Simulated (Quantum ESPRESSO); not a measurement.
# SiC (Moissanite 3C): zone-centre phonons

Which modes does SiC (Moissanite 3C) have at the zone centre?

Method: DFT LDA, scalar-relativistic, plane waves, JTH PAW pseudopotentials, in Quantum ESPRESSO 7.5.

Experimental background.

“On melting of silicon carbide under pressure” (2012, arxiv:1210.3244) quotes from earlier work for SiC, 3C polytype (zincblende) (single crystals from silicon oxide and carbon black reaction at 2800 K, annealed in air): lattice constant a (a of cubic 3C-SiC starting crystals) 4.357 Å [Starting-material characterisation; no method, uncertainty or temperature given].

For SiC, 3C (beta, cubic zinc blende) (literature average; scatter up to 0.2), “Infrared properties of SiC particles” (1999, arxiv:astro-ph/9903031) quotes earlier work: ε∞ (high-frequency dielectric constant) 6.49 [average of published experimental values; polytype label garbled in the row, 3C inferred …].

For SiC, 3C (zinc blende) (high-purity CVD 3C-SiC wafer, 292 K), “Optical properties of silicon carbide for astrophysical applications I. New laboratory infrared reflectance spectra and optical constants” (2008, arxiv:0803.1210) gives, by FTIR reflectance, classical dispersion analysis: infrared mode (TO at Gamma) about 797.5 cm⁻¹ [TO position from reflectance band and dispersion fit; imperfect surface polish].

Report form: the programs' logs are mostly left out.

### Step 1. The structure

It takes space group F-43m (No. 216, cubic). Conventional cell: a = 4.358 Å, b = 4.358 Å, c = 4.358 Å, α = 90.00°, β = 90.00°, γ = 90.00°. Si has 4 C at 1.89 Å nearest. Nearest to C lie 4 Si at 1.89 Å. Farther neighbours are not listed.

### Step 2. A probe with smearing

Before anything dear is run, a loose run with smearing shows whether this is a metal and how far the cell is from rest.

File probe.in:

```
&CONTROL
  calculation = 'scf'
  prefix      = 'x'
  outdir      = './tmp'
  pseudo_dir  = './pseudo'
  tprnfor     = .true.
  tstress     = .true.
  verbosity   = 'high'
/
&SYSTEM
  ibrav       = 2
  celldm(1)   = 8.23542645
  nat         = 2
  ntyp        = 2
  ecutwfc     = 60.0
  ecutrho     = 480.0
  occupations = 'smearing'
  smearing    = 'gaussian'
  degauss     = 0.01
/
&ELECTRONS
  conv_thr         = 1.0d-07
  mixing_beta      = 0.7
  electron_maxstep = 100
/
ATOMIC_SPECIES
 Si     28.0850  Si.upf
 C      12.0110  C.upf
ATOMIC_POSITIONS crystal
 Si     0.000000000   0.000000000   0.000000000
 C      0.250000000   0.250000000   0.250000000
K_POINTS automatic
 8 8 8 0 0 0
```

Launch:

```sh
> OMP_NUM_THREADS=1 mpirun -n 4 pw.x -nk 4 -in probe.in > probe.out
```

The job ended after 2.3 s (4 MPI ranks of Arm Neoverse V1, shared host).

This step gave:

```
volume per atom   : 10.35 Å³
pressure          : -4.749 GPa
gap on the k-mesh : 1.314 eV
```

A gap of 1.3 eV opens on this mesh, so the crystal is taken as an insulator; the start stands at -4.7 GPa.

### Step 3. Relaxing the cell and atoms

The relaxation runs at a cutoff a fifth above that of the response, since stress converges more slowly with the basis than frequencies do. Forces and stress are brought to rest with tight thresholds.

File relax.in:

```
&CONTROL
  calculation   = 'vc-relax'
  prefix        = 'x'
  outdir        = './tmp'
  pseudo_dir    = './pseudo'
  tprnfor       = .true.
  tstress       = .true.
  forc_conv_thr = 2.0d-05
  etot_conv_thr = 1.0d-07
  nstep         = 40
/
&SYSTEM
  ibrav       = 2
  celldm(1)   = 8.23542645
  nat         = 2
  ntyp        = 2
  ecutwfc     = 72
  ecutrho     = 576.0
  occupations = 'fixed'
  nbnd        = 6
/
&ELECTRONS
  conv_thr         = 1.0d-11
  mixing_beta      = 0.7
  electron_maxstep = 100
/
&IONS
/
&CELL
  press_conv_thr = 0.2
/
ATOMIC_SPECIES
 Si     28.0850  Si.upf
 C      12.0110  C.upf
ATOMIC_POSITIONS crystal
 Si     0.000000000   0.000000000   0.000000000
 C      0.250000000   0.250000000   0.250000000
K_POINTS automatic
 10 10 10 0 0 0
```

Launch:

```sh
> OMP_NUM_THREADS=1 mpirun -n 4 pw.x -nk 4 -in relax.in > relax.out
```

Wall time 11 s (4 MPI ranks); 43 s of CPU time.

Step by step:

```csv
step,energy less that of the first step (eV),largest force (eV/Å),pressure (GPa),volume (Å³)
1,0.0000,0.0000,-4.72,20.69
2,-0.0065,0.0000,0.63,20.20
3,-0.0066,0.0000,-0.02,20.26
4,-0.0066,0.0000,0.00,20.25
5,-0.0066,0.0000,0.00,20.25
```

```csv
"conventional cell, symmetrised",before,after,change
a (Å),4.358,4.327,-0.7 %
b (Å),4.358,4.327,-0.7 %
c (Å),4.358,4.327,-0.7 %
volume (Å³/atom),10.35,10.13,-2.1 %
```

Final coordinates:

```
CELL_PARAMETERS angstrom
-2.16349 0.00000 2.16349
0.00000 2.16349 2.16349
-2.16349 2.16349 0.00000
ATOMIC_POSITIONS crystal
Si 0.00000 0.00000 0.00000
C 0.25000 0.25000 0.25000
```

The last row of the table of steps is pw.x's closing run on a basis chosen anew for the final cell, so its energy can jump.

Numbers from this step:

```
volume per atom   : 10.13 Å³
pressure          : 0.003000 GPa
gap on the k-mesh : 1.296 eV
```

The volume changes by -2.1 % from the cell with which this run began.

### Step 4. Self-consistent run for the response

The response is built on this ground state, so it is converged far tighter than an energy would need. With a gap, occupations are fixed, which also allows the response to an electric field.

File scf.in:

```
&CONTROL
  calculation = 'scf'
  prefix      = 'x'
  outdir      = './tmp'
  pseudo_dir  = './pseudo'
  tprnfor     = .true.
  tstress     = .true.
/
&SYSTEM
  ibrav       = 2
  celldm(1)   = 8.17680024
  nat         = 2
  ntyp        = 2
  ecutwfc     = 60.0
  ecutrho     = 480.0
  occupations = 'fixed'
  nbnd        = 6
/
&ELECTRONS
  conv_thr         = 1.0d-12
  mixing_beta      = 0.7
  electron_maxstep = 100
/
ATOMIC_SPECIES
 Si     28.0850  Si.upf
 C      12.0110  C.upf
ATOMIC_POSITIONS crystal
 Si     0.000000000   0.000000000   0.000000000
 C      0.250000000   0.250000000   0.250000000
K_POINTS automatic
 12 12 12 0 0 0
```

Launch:

```sh
> OMP_NUM_THREADS=1 mpirun -n 4 pw.x -nk 4 -in scf.in > scf.out
```

The job ended after 5.1 s (4 MPI ranks; 20 s of CPU time).

Numbers from this step:

| Item | Value |
| --- | --- |
| pressure | -0.04500 GPa |

The cell stands at -0.045 GPa, close enough for phonons.

### Step 5. Zone-centre response

At q = 0 one unit cell holds all displacements; symmetry groups them into irreducible representations that are solved one by one. The response to a field gives ε∞ and the Born charges, which polar modes need.

File ph.in:

```
phonons
&INPUTPH
  prefix = 'x'
  outdir = './tmp'
  fildyn = 'g.dyn'
  tr2_ph = 1.0d-18
  epsil  = .true.
/
0.000000000000 0.000000000000 0.000000000000
```

Launch:

```sh
> OMP_NUM_THREADS=1 mpirun -n 4 ph.x -nk 4 -in ph.in > ph.out
```

The job ended after 44 s (4 MPI ranks; 2.9 min of CPU time).

This step gave:

```yaml
miss_of_the_charge_sum_rule: 0.001140 e
largest_acoustic_frequency_at_the_zone_centre_before_the_sum_rule: 0.22 cm⁻¹
highest_optical_zone_centre_mode_no_lo_to_term: 798.8 cm⁻¹
lowest_optical_zone_centre_mode: 798.8 cm⁻¹
mean_high_frequency_dielectric_constant: 6.935
largest_born_charge_in_size_third_of_the_trace: 2.711 e
```

Born charge (rows field, columns displacement), before the sum rule (e), principal values of the symmetric part by kind of site:

```csv
atom,atoms with these values,low,middle,high,mean
Si1,1,2.71,2.71,2.71,2.71
C2,1,-2.71,-2.71,-2.71,-2.71
```

In full for Si1:

```
2.71 0.00 0.00
0.00 2.71 0.00
0.00 0.00 2.71
```

High-frequency dielectric tensor:

```
6.93 0.00 0.00
0.00 6.93 0.00
0.00 0.00 6.93
```

The acoustic modes at Γ come out as far as 0.2 cm⁻¹ from zero, where they should vanish, a small numerical error; the Born charges miss their sum rule by 0.0011 e, which is good.

### Step 6. Zone-centre analysis

A rigid shift of the crystal must cost nothing, but grids and finite bases break this; the acoustic sum rule is imposed before the matrix is diagonalised again. With Born charges the intensities follow, and the static dielectric tensor.

File dynmat.in:

```
&INPUT
  fildyn = 'g.dyn'
  asr    = 'simple'
  fileig = 'dynmat.eig'
  lperm  = .true.
/
```

Launch:

```sh
> dynmat.x -in dynmat.in > dynmat.out
```

Run time: 0.45 s. Hardware: 1 thread.

This step gave:

- mean static dielectric constant: 10.26

Unit eigenvectors of the mass-weighted matrix after the sum rule; no LO-TO term. The modes at Γ (shares of kinetic energy by element, %):

```csv
mode,frequency (cm⁻¹),symmetry,Si %,C %
1,0.0,acoustic,70,30
2,0.0,acoustic,70,30
3,0.0,acoustic,70,30
4,798.8,T2,30,70
5,798.8,T2,30,70
6,798.8,T2,30,70
```

Displacements in mode 4 (798.8 cm⁻¹), the largest set to 1:
```
Si1  0.00 -0.43  0.12
C2   0.00  1.00 -0.29
```

Degenerate modes summed, no LO-TO term. Lines of the infrared spectrum (strongest = 100):

```csv
position (cm⁻¹),lines merged,label,"IR intensity, relative"
799,3,T2,100
```

Static dielectric tensor (ions relaxed, fixed cell):

```
10.26  0.00  0.00
 0.00 10.26  0.00
 0.00  0.00 10.26
```

The rule moves no optical mode by more than 0.1 cm⁻¹.

### Step 7. Modes along a direction of q (1 0 0)

A longitudinal polar mode sets up a macroscopic field that stiffens it; the term hangs on the direction from which q goes to zero.

File dynmat.in:

```
&INPUT
  fildyn = 'g.dyn'
  asr    = 'simple'
  fileig = 'dynmat.eig'
  q(1)   = 1.0
  q(2)   = 0.0
  q(3)   = 0.0
/
```

Launch:

```sh
> dynmat.x -in dynmat.in > dynmat.out
```

Run time: 0.45 s. Hardware: 1 thread.

Read from the output:

```yaml
highest_mode_moved_by_the_lo_to_term: 971.6 cm⁻¹
```

Zone-centre frequencies as printed; negative means imaginary. Modes:

```csv
mode,frequency (cm⁻¹)
1,0
2,0
3,0
4,798.8
5,798.8
6,971.6
```

The field moves one mode, from 799 to 972 cm⁻¹; the others stay.

### Step 8. Outcome

```
space group after relaxation                                           : F-43m
volume per atom                                                        : 10.1 Å³
gap on the k-mesh                                                      : 1.30 eV
highest optical zone-centre mode (no LO-TO term)                       : 798.8 cm⁻¹
highest mode moved by the LO-TO term                                   : 971.6 cm⁻¹
mean high-frequency dielectric constant                                : 6.93
largest Born charge in size (third of the trace)                       : 2.71 e
mean static dielectric constant                                        : 10.3
imaginary optical modes at the zone centre (no q mesh in this session) : none
```

**Reading.** At the LDA level the optical modes of SiC (Moissanite 3C) at the zone centre (no LO-TO term) lie at 799 cm⁻¹. Along the directions run, the highest mode that the macroscopic field moves lies at 972 cm⁻¹. Lattice motion raises the mean dielectric constant from 6.935 to 10.26. The Lyddane-Sachs-Teller relation holds: (ωLO/ωTO)² is 1.48 and ε₀/ε∞ is 1.48. These are harmonic frequencies at zero temperature: anharmonic shifts and linewidths and thermal expansion are left out.

Computed beside measured:

```
                         quantity  measured  LDA JTH, Quantum ESPRESSO
           lattice constant a (Å)     4.357             4.327 (-0.7 %)
          ε∞ (mean of the tensor)      6.49              6.93 (+6.9 %)
infrared mode, TO at Gamma (cm⁻¹)     797.5               799 (+0.2 %)
```

Measured values from arxiv:1210.3244 (2012), arxiv:astro-ph/9903031 (1999) and arxiv:0803.1210 (2008).

How well it matches: The lattice constant a is off by -0.7 %: good agreement. The ε∞ is off by +6.9 %: good agreement. The infrared mode is off by +0.2 %: good agreement. The grades are ours: good and fair within 0.7 and 1.5 % for the lattice constant a, 7 and 18 % for the ε∞ and 3 and 7 % for the infrared mode. For lattice constants and infrared mode the calculation has a static lattice, without zero-point motion or thermal expansion (measured at up to 292 K).

[Host names and launcher messages were left out of these logs when they were recorded.]

[Logs are printed without paths, hosts, clocks, repeated set-up lines and the standing remarks that a program may print on its own settings, such as how far it seeks lower states.]

[Hosts, paths, dates, database ids (printed as entryN), source tags and the programs' standing remarks are cut or masked in the printed files.]
